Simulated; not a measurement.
## SiC (Moissanite 3C): what the settings do to the optical spectrum

How far do the settings move the optical read-outs of SiC (Moissanite 3C)?

Main program and level: unnamed code; DFT, PBE, plane-wave PAW, default files, scalar-relativistic, independent-particle optical response without local fields.

**Measured values to reproduce.**

For SiC, 3C (beta, cubic zinc blende) (literature average; scatter up to 0.2), “Infrared properties of SiC particles” (1999, arxiv:astro-ph/9903031) quotes earlier work: ε∞ (high-frequency dielectric constant) 6.49 [average of published experimental values; polytype label garbled in the row, 3C inferred …].

Report form: the programs' logs are mostly left out.

In doubt: masses and optical values from hybrid runs of this build are listed as unsure, which bears on optical spectra.

### 1. The starting structure

It takes space group F-43m (No. 216, cubic). The conventional cell has a = 4.358 Å, b = 4.358 Å, c = 4.358 Å, α = 90.00°, β = 90.00°, γ = 90.00°. Nearest to Si lie 4 C at 1.89 Å. C has 4 Si at 1.89 Å nearest. Farther neighbours are not listed.

Coordinates:

```cif
data_structure
_symmetry_space_group_name_H-M 'P 1'
_symmetry_Int_Tables_number 1
_cell_length_a 3.0816
_cell_length_b 3.0816
_cell_length_c 3.0816
_cell_angle_alpha 60.000
_cell_angle_beta 60.000
_cell_angle_gamma 60.000
_cell_volume 20.69
loop_
_atom_site_label
_atom_site_type_symbol
_atom_site_fract_x
_atom_site_fract_y
_atom_site_fract_z
_atom_site_occupancy
Si1 Si 0.00000 0.00000 0.00000 1
C2 C 0.75000 0.75000 0.75000 1
```

### 2. Spectrum

The spectrum is a sum over vertical transitions between filled and empty bands at the fixed density, so many empty bands are needed.

Input file input.yaml:

```yaml
crystal:
  lattice:
    - [0.0, 2.179, 2.179]
    - [2.179, 0.0, 2.179]
    - [2.179, 2.179, 0.0]
  atoms:
    - { symbol: Si, position: [0.0, 0.0, 0.0] }
    - { symbol: C, position: [0.75, 0.75, 0.75] }
kpoints:
  mp_grid: { grid: [9, 9, 9] }
scf:
  occupations: { method: fixed }
hamiltonian:
  xc: pbe
  pseudopotentials: { kind: paw }
output:
  optics:
    e_range: [0, 20]
    de: 0.05
    sigma: 0.1
    nscf_kmesh: { grid: [10, 10, 10] }
    bands: { spectra_wanted_up_to: 20 }
```

Run with:

```console
> dft run input.yaml --threads 4 --pin off --max-ram 8192MiB --backend cpu --events-out ev --progress --plain --runs-dir out
```

It took 1.9 s on 4 threads of Intel Xeon Platinum 8488C (Sapphire Rapids), shared host; peak memory 0.49 GiB.

Numbers from this step:

* electronic dielectric constant ε∞, mean over x, y and z (by symmetry where fewer were run): 7.195
* absorption onset, first axis (α over 10⁴ cm⁻¹, or the direct gap if that lies higher): 4.545 eV
* main peak of Im epsilon, first axis: 6.871 eV
* least direct gap on the mesh: 4.545 eV
* bands summed: 16
* spectra valid up to: 28.60 eV
* program's estimate of the k-sum error in Im epsilon: 0.13 %
* electrons in the f-sum: 6.794

The Im ε, any direction has structure finer than the step of the table below, so its rows give means over 0.5 eV, whole bins alone (the curve runs from 0 to 20 eV). Peaks (eV: height): 6.85: 27.4, 8.15: 16.9.

The Im ε, any direction by photon energy; means over each step:

```csv
photon energy (eV),"Im ε, any direction"
4.0,0
4.5,0.565
5.0,3.15
5.5,6.17
6.0,10.6
6.5,19.2
7.0,23.1
7.5,9.61
8.0,12.7
8.5,14.3
9.0,9.91
9.5,7.68
10.0,5.88
10.5,4.47
11.0,3.58
11.5,2.84
12.0,2.79
12.5,2.28
13.0,1.93
13.5,1.57
14.0,1.43
14.5,1.31
15.0,1.17
15.5,1.01
16.0,0.782
16.5,0.614
17.0,0.526
17.5,0.480
18.0,0.440
18.5,0.411
19.0,0.331
19.5,0.266
```

### 3. Base functional on a coarse mesh, 9×9×9

To tell the functional's effect from that of the sum over k, the base functional is repeated as a sum at the points of a coarse mesh.

input.yaml, the sections that differ from step 2:

```yaml
kpoints:
  mp_grid: { grid: [7, 7, 7] }
scf:
  occupations: { method: fixed }
  n_extra_bands: 12
output:
  optics:
    e_range: [0, 12]
    de: 0.05
    sigma: 0.2
    nscf_kmesh: { grid: [9, 9, 9] }
    kdotp_interpolation: "off"
    bands: scf
# crystal, hamiltonian: as in step 2
```

It took 0.83 s on 4 threads; peak memory 0.3 GiB; 2.3 s of CPU time.

Numbers from this step:

* electronic dielectric constant ε∞, mean over x, y and z (by symmetry where fewer were run): 7.248
* least direct gap on the mesh: 4.624 eV
* spectra valid up to: 28.53 eV
* electrons in the f-sum: 6.807

The sum runs over mesh points 0.28 Å⁻¹ apart with no interpolation, so peaks are partly noise of the mesh and static values carry its error.

The runs together. Im ε against photon energy; read off at these points:

```csv
photon energy (eV),base run,"base functional on a coarse mesh, 9×9×9"
4.0,0,1.5e-4
5.0,3.14,3.71
6.0,10.7,10.1
6.8,27.0,18.2
7.0,25.0,27.3
8.0,11.9,6.45
8.2,16.8,12.4
9.0,9.74,15.2
10.0,5.83,7.83
11.0,3.57,2.96
12.0,2.88,2.79
13.0,1.95,-
14.0,1.45,-
15.0,1.17,-
16.0,0.770,-
17.0,0.522,-
18.0,0.439,-
19.0,0.331,-
20.0,0.243,-
```

ε∞ goes from 7.19 to 7.25 and the least direct gap goes from 4.55 to 4.62 eV, in 43 % of the base run's time. The lines are 0.2 eV wide here and 0.1 eV there, which moves peaks by itself. This run lacks the estimate for the higher bands; the summed bands alone gave 7.17 in the other.

### 4. Hybrid HSE06

A hybrid functional mixes in exact exchange, which opens the gap towards quasiparticle values at a higher cost.

This step: DFT, HSE06, plane-wave PAW, default files, scalar-relativistic, independent-particle optical response without local fields.

input.yaml, as its differences from that of step 3:

```diff
@@ -14,3 +14,3 @@
 hamiltonian:
-  xc: pbe
+  xc: hse06
   pseudopotentials: { kind: paw }
@@ -22,3 +22,2 @@
     nscf_kmesh: { grid: [9, 9, 9] }
-    kdotp_interpolation: "off"
     bands: scf
```

The job ended after 2 min (4 threads; peak memory 0.89 GiB).

Read-outs, printed or worked out from the files:

```
electronic dielectric constant ε∞, mean over x, y and z (by symmetry where fewer were run) : 5.982
least direct gap on the mesh                                                               : 5.803 eV
spectra valid up to                                                                        : 16.98 eV
electrons in the f-sum                                                                     : 7.693
```

The sum runs over mesh points 0.28 Å⁻¹ apart with no interpolation, so peaks are partly noise of the mesh and static values carry its error.

The runs together. The Im ε by photon energy; read off at these points:

```csv
photon energy (eV),yardstick,hybrid HSE06
4.000,1.5e-4,0
4.250,0.0770,0
4.500,1.72,0
4.750,2.03,0
5.000,3.71,0
5.250,7.51,1.0e-3
5.500,6.11,0.209
5.750,6.16,1.94
6.000,10.1,1.40
6.250,18.9,3.69
6.500,18.2,6.40
6.750,16,5.00
7.000,27.3,4.92
7.250,16.1,8.79
7.500,11.3,16.4
7.750,7.86,15.4
8.000,6.45,12.6
8.250,13.5,24.4
8.300,14.1,24.5
8.500,14.5,15.7
8.750,13.5,11.0
9.000,15.2,8.13
9.050,15.9,7.52
9.250,10.9,5.15
9.500,7.56,8.97
9.750,7.46,12.7
10.000,7.83,13.2
10.250,4.34,12.4
10.500,2.92,15.7
10.750,2.65,8.16
11.000,2.96,6.57
11.250,2.43,7.03
11.500,1.91,7.20
11.750,1.31,4.47
12.000,2.79,3.05
```

Against “base functional on a coarse mesh, 9×9×9”: ε∞ goes from 7.25 to 5.98 and the least direct gap goes from 4.62 to 5.80 eV, at 148 times that run's time.

### 5. Functional LDA

Another local or semilocal functional on the same cell shows how much of the result is the choice of functional.

This step: DFT, LDA, plane-wave PAW, default files, scalar-relativistic, independent-particle optical response without local fields.

Input file input.yaml:

```yaml
crystal:
  lattice:
    - [0.0, 2.179, 2.179]
    - [2.179, 0.0, 2.179]
    - [2.179, 2.179, 0.0]
  atoms:
    - { symbol: Si, position: [0.0, 0.0, 0.0] }
    - { symbol: C, position: [0.75, 0.75, 0.75] }
kpoints:
  mp_grid: { grid: [9, 9, 9] }
scf:
  occupations: { method: fixed }
hamiltonian:
  xc: lda
  pseudopotentials: { kind: paw }
output:
  optics:
    e_range: [0, 20]
    de: 0.05
    sigma: 0.1
    nscf_kmesh: { grid: [10, 10, 10] }
    bands: { spectra_wanted_up_to: 20 }
```

Wall time 1.9 s (4 threads); peak memory 0.51 GiB.

Read-outs, printed or worked out from the files:

```
electronic dielectric constant ε∞, mean over x, y and z (by symmetry where fewer were run) : 7.297
absorption onset, first axis (α over 10⁴ cm⁻¹, or the direct gap if that lies higher)      : 4.510 eV
main peak of Im epsilon, first axis                                                        : 6.808 eV
least direct gap on the mesh                                                               : 4.510 eV
spectra valid up to                                                                        : 28.49 eV
program's estimate of the k-sum error in Im epsilon                                        : 0.15 %
electrons in the f-sum                                                                     : 6.764
```

The Im ε has structure finer than the step of the table below, so its rows give means over 1 eV, whole bins alone (the curve runs from 0 to 20 eV). Peaks (eV: height): base run 6.8: 27.4, 8.2: 16.9; functional LDA 6.8: 27.9, 8.1: 17.2.

The runs together. Table of Im ε by photon energy; means over each step:

```csv
photon energy (eV),base run,functional LDA
3,0,0
4,0.00899,0.0206
5,3.15,3.49
6,10.9,12.0
7,20.0,19.5
8,12.5,13.2
9,10.3,9.74
10,5.93,5.68
11,3.59,3.44
12,2.66,2.61
13,1.91,1.85
14,1.43,1.41
15,1.17,1.14
16,0.793,0.754
17,0.532,0.520
18,0.441,0.439
19,0.335,0.320
```

ε∞ goes from 7.19 to 7.30, the least direct gap goes from 4.55 to 4.51 eV, the onset goes from 4.55 to 4.51 eV and the main peak goes from 6.87 to 6.81 eV, at about the same cost.

### 6. Functional r2SCAN

Against step 2, at the same geometry, the functional and the cutoff change.

One rung up from the GGA: a meta-GGA.

This step: DFT, r2SCAN, plane-wave PAW, default files, scalar-relativistic, independent-particle optical response without local fields.

input.yaml, as its differences from that of step 5:

```diff
@@ -13,3 +13,3 @@
 hamiltonian:
-  xc: lda
+  xc: r2scan
   pseudopotentials: { kind: paw }
```

Total energies of two functionals don't compare. The cutoff isn't typed and follows the default for these files.

Run time: 2.8 s. Hardware: 4 threads; peak memory 0.56 GiB; 9.7 s of CPU time.

This step gave:

```
electronic dielectric constant ε∞, mean over x, y and z (by symmetry where fewer were run) : 6.539
absorption onset, first axis (α over 10⁴ cm⁻¹, or the direct gap if that lies higher)      : 5.046 eV
main peak of Im epsilon, first axis                                                        : 7.484 eV
least direct gap on the mesh                                                               : 5.046 eV
spectra valid up to                                                                        : 30.11 eV
program's estimate of the k-sum error in Im epsilon                                        : 0.16 %
electrons in the f-sum                                                                     : 7.173
```

The Im ε has structure finer than the step of the table below, so its rows give means over 0.5 eV, whole bins alone (the curve runs from 0 to 20 eV). Peaks (eV: height): base run 6.85: 27.4, 8.15: 16.9; functional r2SCAN 7.50: 25.0, 8.75: 16.2.

The runs together. Table of Im ε by photon energy; means over each step:

```csv
photon energy (eV),base run,functional r2SCAN
4.0,0,0
4.5,0.565,0
5.0,3.15,0.494
5.5,6.17,2.76
6.0,10.6,5.31
6.5,19.2,9.17
7.0,23.1,15.5
7.5,9.61,23.2
8.0,12.7,10.5
8.5,14.3,10.5
9.0,9.91,14.5
9.5,7.68,10.2
10.0,5.88,7.92
10.5,4.47,6.21
11.0,3.58,4.77
11.5,2.84,3.76
12.0,2.79,3.10
12.5,2.28,2.77
13.0,1.93,2.49
13.5,1.57,2.05
14.0,1.43,1.73
14.5,1.31,1.49
15.0,1.17,1.37
15.5,1.01,1.22
16.0,0.782,1.10
16.5,0.614,0.942
17.0,0.526,0.747
17.5,0.480,0.589
18.0,0.440,0.513
18.5,0.411,0.467
19.0,0.331,0.429
19.5,0.266,0.396
```

ε∞ goes from 7.19 to 6.54, the least direct gap goes from 4.55 to 5.05 eV, the onset goes from 4.55 to 5.05 eV and the main peak goes from 6.87 to 7.48 eV, at 1.5 times the base run's time.

### 7. Static response with local fields, r2SCAN

Perturbation theory gives the static response with local fields and the functional's kernel, and it needs no empty bands.

This step: DFT, r2SCAN, plane-wave PAW, default files, scalar-relativistic, static field response by perturbation theory with local fields.

input.yaml, the sections that differ from step 6:

```yaml
dielectric: {}
# crystal, kpoints, scf, hamiltonian: as in step 6
# output: removed
```

The job ended after 8.1 s (4 threads; peak memory 0.6 GiB; 29 s of CPU time).

Read-outs, printed or worked out from the files:

- electronic dielectric constant ε∞, mean over x, y and z (by symmetry where fewer were run): 6.524

ε∞ with local fields:

```
6.52 0.00 0.00
0.00 6.52 0.00
0.00 0.00 6.52
```

Diagonal elements. Born, by row:

```csv
atom,Z*xx (e),Z*yy (e),Z*zz (e)
Si1,2.719,2.719,2.719
C2,-2.719,-2.719,-2.719
```

The ε∞ with local fields is isotropic, 6.52.

### 8. Runs side by side

Missteps, static runs and runs along another axis are left out of this table.

Times are for 4 threads of Intel Xeon Platinum 8488C (Sapphire Rapids), shared host. The series side by side:

```csv
no.,run,"electronic dielectric constant ε∞, mean over x, y and z (by symmetry where fewer were run)",least direct gap on the mesh (eV),time,memory (GiB)
1,spectrum,7.195,4.545,1.9 s,0.49
2,"base functional on a coarse mesh, 9×9×9 (k not converged)",7.248,4.624,0.83 s,0.30
3,hybrid HSE06 (k not converged),5.982,5.803,2 min,0.89
4,functional LDA,7.297,4.510,1.9 s,0.51
5,functional r2SCAN,6.539,5.046,2.8 s,0.56
```

### 9. Summary of results

```yaml
electronic_dielectric_constant_eps_infinity_mean_over_x_y_and_z_by_symmetry_where_fewer_were_run_independent_particles: 7.19
absorption_onset_first_axis_alpha_over_1e4_cm_minus1_or_the_direct_gap_if_that_lies_higher: 4.55 eV
main_peak_of_im_epsilon_first_axis: 6.87 eV
electronic_dielectric_constant_eps_infinity_mean_over_x_y_and_z_by_symmetry_where_fewer_were_run_static_response_with_local_fields_r2scan: 6.52
```

**Reading.** ε∞ moves most in “hybrid HSE06, against base functional on a coarse mesh, 9×9×9” (-17 %), “functional r2SCAN” (-9 %) and “functional LDA” (+1 %). Lines 0.1 eV wide carry a tail of absorption under the direct gap, past the threshold already at 4.48 eV. Across the runs of step 8 the electronic dielectric constant ε∞, mean over x, y and z (by symmetry where fewer were run) runs from 5.98 (hybrid HSE06 (k not converged)) to 7.30 (functional LDA), while the wall time spans a factor of 148. In the base spectrum excitons and phonon-assisted transitions are missing, and so are local fields; PBE gaps are as a rule too small, which pulls the onset down and ε∞ up. In the base run ε includes the program's bounded estimate of what the bands above those summed add.

Computed beside measured:

| quantity | measured | PBE, no local fields | LDA, no local fields | r2SCAN, no local fields | r2SCAN, local fields |
| --- | --- | --- | --- | --- | --- |
| ε∞ (mean of the tensor) | 6.49 | 7.19 (+10.9 %) | 7.30 (+12.4 %) | 6.54 (+0.8 %) | 6.52 (+0.5 %) |

Cost of the run behind each value, in core time: PBE, no local fields 7.7 s, LDA, no local fields 7.8 s, r2SCAN, no local fields 11 s, r2SCAN, local fields 32 s.

Measured values from arxiv:astro-ph/9903031 (1999).

Verdict: The ε∞ is off by +10.9 % at PBE, no local fields. Of the levels listed, nearest comes r2SCAN, local fields (+0.5 %). No cell relaxation is part of this session. Limits of convergence are named above.

[Logs are printed without paths, hosts, clocks, repeated set-up lines and the standing remarks that a program may print on its own settings, such as how far it seeks lower states.]

[Hosts, paths, dates, database ids (printed as entryN), source tags and the programs' standing remarks are cut or masked in the printed files.]
